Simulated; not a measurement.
## Lattice dynamics of ZrSe2 (P-3m1)

Wanted: phonon frequencies of ZrSe2 (P-3m1) and what follows from them.

Method: DFT PBEsol, scalar-relativistic, plane waves, PAW.

The experiments to compare with:

For ZrSe2, 1T octahedral layered (bulk crystal), “Stress-Tuned Optical Transitions in Layered 1T-MX2 (M= Hf, Zr, Sn; X= S, Se) Crystals” (2022, arxiv:2210.12074) quotes earlier work: band gap (fundamental indirect gap, quoted from earlier experiment) 1.2 eV [Literature value; other experiments cited in the same table give 1.10 and 1.18 eV.].

For ZrSe2, 1T (CdI2-type) (flake of unintercalated crystal), “Near Room-Temperature Intrinsic Exchange Bias in an Fe Intercalated ZrSe2 Spin Glass” (2023, pmc:10510322) gives, by Raman, 532 nm excitation: Raman mode (Eg, in-plane) 147 cm⁻¹; Raman mode (A1g, out-of-plane) 194 cm⁻¹.

This is a report of a sequence of runs, with most program output left out.

## 1. Starting point

The structure is trigonal, space group P-3m1 (No. 164). The conventional cell has a = 3.811 Å, b = 3.811 Å, c = 6.400 Å, α = 90.00°, β = 90.00°, γ = 120.00°. Zr has 6 Se at 2.70 Å nearest. Nearest to Se lie 3 Zr at 2.70 Å. Farther neighbours and most contacts between anions are not listed.

## 2. Relaxation, smearing width 0.02 eV

Harmonic phonons are second derivatives at a point where the forces vanish, and they are wanted at zero stress, so atoms and cell are relaxed first.

Input file input.yaml:

```yaml
crystal:
  lattice:
    - [3.8111525102, 0.0, 0.0]
    - [-1.9055762551, 3.3005548915, 0.0]
    - [0.0, 0.0, 6.39990689]
  atoms:
    - { symbol: Zr, position: [0.0, 0.0, 0.0] }
    - { symbol: Se, position: [0.66666667, 0.33333333, 0.75588241] }
    - { symbol: Se, position: [0.33333333, 0.66666667, 0.24411759] }
kpoints:
  mp_grid: { grid: [12, 12, 6] }
hamiltonian:
  xc: pbesol
scf:
  occupations: { method: gaussian, width: 0.02 }
output:
  forces: true
  stress: true
  eigenvalues: true
relax:
  adjacent_minimum: "off"
  f_tol: 0.005
  max_steps: 80
  cell: { stress_tol: 0.05 }
```

The run is started by

```bash
$ dft run input.yaml --threads 8 --pin off --max-ram 14336MiB --backend cpu --events-out ev --progress --plain --runs-dir out
```

Elapsed: 10 s, on 8 threads of Arm Neoverse V2, shared host; peak memory 0.58 GiB; 75 s of CPU time.

The steps of the relaxation:

| step | energy less that of the first step (eV) | largest force component (eV/Å) | pressure (GPa) | volume (Å³) |
| --- | --- | --- | --- | --- |
| 1 | 0.0000 | 0.0984 | -2.39 | 80.50 |
| 2 | -0.0037 | 0.0405 | 2.03 | 72.19 |
| 3 | -0.0368 | 0.0172 | -0.22 | 75.45 |
| 4 | -0.0390 | 0.0022 | -0.11 | 74.70 |
| 5 | -0.0397 | 0.0024 | 0.05 | 73.68 |
| 6 | -0.0397 | 0.0023 | 0.00 | 73.89 |
| 7* | -0.0391 | 0.0020 | 0.00 | 73.89 |

Relaxation steps marked * repeat the geometry before them on a plane-wave basis chosen anew for their cell, so energy and pressure can jump there.

Forces are held to the 12 operations that the run works with; a distortion that breaks them can't arise in this run.

| conventional cell, symmetrised | before | after | change |
| --- | --- | --- | --- |
| a (Å) | 3.811 | 3.729 | -2.2 % |
| b (Å) | 3.811 | 3.729 | -2.2 % |
| c (Å) | 6.400 | 6.136 | -4.1 % |
| volume (Å³/atom) | 26.83 | 24.63 | -8.2 % |

The atoms that moved most (Å, as changes of fractional coordinates times the final cell):

| atom | dx | dy | dz | length |
| --- | --- | --- | --- | --- |
| Se2 | 0.000 | 0.000 | -0.090 | 0.090 |
| Se3 | 0.000 | 0.000 | 0.090 | 0.090 |

The relaxed structure:

```xyz
3
Lattice="3.7291 0.0000 0.0000 -1.8646 3.2295 0.0000 0.0000 0.0000 6.1357" Properties=species:S:1:pos:R:3 pbc="T T T"
Zr    0.0000    0.0000    0.0000
Se    1.8646    1.0765    4.5480
Se    0.0000    2.1530    1.5877
```

Numbers from this step:

| Item | Value |
| --- | --- |
| pressure | 0.002194 GPa |
| volume per atom | 24.63 Å³ |
| gap on the k-mesh | 0.08853 eV |
| direct gap on mesh | 1.017 eV |

In this step the volume went from 26.83 to 24.63 Å³/atom.

## 3. Bringing the structure to rest, smearing width 0.01 eV

The relaxation is repeated from its end, on the mesh and smearing that suit the cell and gap now reached.

input.yaml, the sections that differ from step 2:

```yaml
crystal:
  lattice:
    - [3.7291023876, 0.0, 0.0]
    - [-1.8645511938, 3.229497401, 0.0]
    - [0.0, 0.0, 6.1356751525]
  atoms:
    - { symbol: Zr, position: [0.0, 0.0, 0.0] }
    - { symbol: Se, position: [0.6666666667, 0.3333333333, 0.7412352277] }
    - { symbol: Se, position: [0.3333333333, 0.6666666667, 0.2587647723] }
scf:
  occupations: { method: gaussian, width: 0.01 }
# kpoints, hamiltonian, output, relax: as in step 2
```

Run time: 2.9 s. Hardware: 8 threads; peak memory 0.55 GiB; 20 s of CPU time.

Little changed from the start: no atom moved by 0.005 Å and no cell edge by 0.1 %.

This step gave:

* pressure: 0.002218 GPa

In this step the volume went from 24.63 to 24.63 Å³/atom.

## 4. Relaxing to small forces for the phonons

Phonons need a cell at rest on their own settings, so the relaxation is repeated with tight tolerances on forces and stress on the k mesh and occupations of the first response run.

input.yaml: that of step 3 with these lines changed.

```diff
@@ -21,4 +21,4 @@
   adjacent_minimum: "off"
-  f_tol: 0.005
-  max_steps: 80
-  cell: { stress_tol: 0.05 }
+  f_tol: 0.001
+  max_steps: 60
+  cell: { stress_tol: 0.01 }
```

Wall time 5.6 s (8 threads); peak memory 0.57 GiB; 40 s of CPU time.

Little changed from the start: no atom moved by 0.005 Å and no cell edge by 0.1 %.

Numbers from this step:

```yaml
pressure: 0.004127 GPa
gap_on_the_k_mesh: 0.08970 eV
volume_per_atom: 24.64 Å³
```

The largest force component left is 0.14 meV/Å and the pressure is 0.004 GPa, within the tolerances set. The cell now holds 24.64 Å³/atom.

## 5. Zone-centre response

The zone centre is the only wavevector solved here; it holds the modes that light can see, as far as symmetry allows. No field response is asked.

input.yaml, the sections that differ from step 4:

```yaml
crystal:
  lattice:
    - [3.7292541186, 0.0, 0.0]
    - [-1.8646270593, 3.2296288039, 0.0]
    - [0.0, 0.0, 6.1370325105]
  atoms:
    - { symbol: Zr, position: [0.0, 0.0, 0.0] }
    - { symbol: Se, position: [0.6666666667, 0.3333333333, 0.7413279787] }
    - { symbol: Se, position: [0.3333333333, 0.6666666667, 0.2586720213] }
output:
  eigenvalues: true
phonons:
  method: dfpt
# kpoints, hamiltonian, scf: as in step 4
# relax: removed
```

Elapsed: 28 s, on 8 threads; peak memory 1.8 GiB.

This step gave:

```
sum-rule residual before enforcement                    : 2.30e-5 eV/Å²
point group                                             : -3m
highest optical mode at the zone centre (no LO-TO term) : 246.6 cm⁻¹
lowest optical zone-centre mode                         : 106.6 cm⁻¹
```

Without the LO-TO term. Patterns of degenerate modes are one choice out of their space. Modes at Γ, with each element's share of the kinetic energy:

| mode | frequency (cm⁻¹) | symmetry | Zr % | Se % |
| --- | --- | --- | --- | --- |
| 1 | 0.0 | acoustic | 37 | 63 |
| 2 | 0.0 | acoustic | 37 | 63 |
| 3 | 0.0 | acoustic | 37 | 63 |
| 4 | 106.6 | Eu | 63 | 37 |
| 5 | 106.6 | Eu | 63 | 37 |
| 6 | 144.0 | Eg | 0 | 100 |
| 7 | 144.0 | Eg | 0 | 100 |
| 8 | 189.9 | A1g | 0 | 100 |
| 9 | 246.6 | A2u | 63 | 37 |

Displacements in mode 5 (106.6 cm⁻¹), the largest set to 1:
```
Zr1  0.00  1.00  0.00
Se2  0.00 -0.58  0.00
Se3  0.00 -0.58  0.00
```

Displacements in mode 6 (144.0 cm⁻¹), the largest set to 1:
```
Zr1  0.00  0.00  0.00
Se2  0.04  1.00  0.00
Se3 -0.04 -1.00  0.00
```

Before it was imposed, the acoustic sum rule was missed by 2.3e-5 eV/Å². Small misses are needed for a sound result but don't prove that mesh and cutoff are converged. The lowest optical mode is real, 107 cm⁻¹.

## 6. Results

| Quantity | Value |
| --- | --- |
| space group after relaxation (within 0.01 Å) | P-3m1 |
| volume per atom | 24.6 Å³ |
| gap on the k-mesh | 0.0897 eV |
| highest optical mode at the zone centre (no LO-TO term) | 247 cm⁻¹ |
| lowest optical zone-centre mode | 107 cm⁻¹ |
| imaginary modes at Γ (the only wavevector solved) | none |

What this shows: The structure is stable against zone-centre distortions, since no mode there is imaginary; other wavevectors were not solved, so zone-boundary instabilities are untested. Without the field, the optical modes at Γ span 107 to 247 cm⁻¹. No dispersion was computed. These are harmonic frequencies at zero temperature: anharmonic shifts, linewidths and thermal expansion are left out.

Calculation against experiment:

| quantity | measured | PBEsol, PAW |
| --- | --- | --- |
| band gap (gap on the k-mesh) (eV) | 1.2 | 0.09 (-1.11 eV) |
| Raman mode, Eg, in-plane (cm⁻¹) | 147 | 144 (-2.0 %) |
| Raman mode, A1g, out-of-plane (cm⁻¹) | 194 | 190 (-2.1 %) |

Measured values from arxiv:2210.12074 (2022) and pmc:10510322 (2023).

Verdict: The band gap is off by -1.11 eV. Local and semilocal functionals usually give gaps below the measured ones. The computed gap is read on a k-mesh, which can miss the band edges. Zero-point and thermal motion shift the measured gap. The Raman mode is off by -2.0 %: good agreement. The Raman mode is off by -2.1 %: good agreement. The grades are ours: good and fair within 3 and 7 % for the Raman mode. For Raman mode the calculation has a static lattice, without zero-point motion or thermal expansion.

[Logs are printed without paths, hosts, clocks, repeated set-up lines and the standing remarks that a program may print on its own settings, such as how far it seeks lower states.]

[Hosts, paths, dates, database ids (printed as entryN), source tags and the programs' standing remarks are cut or masked in the printed files.]
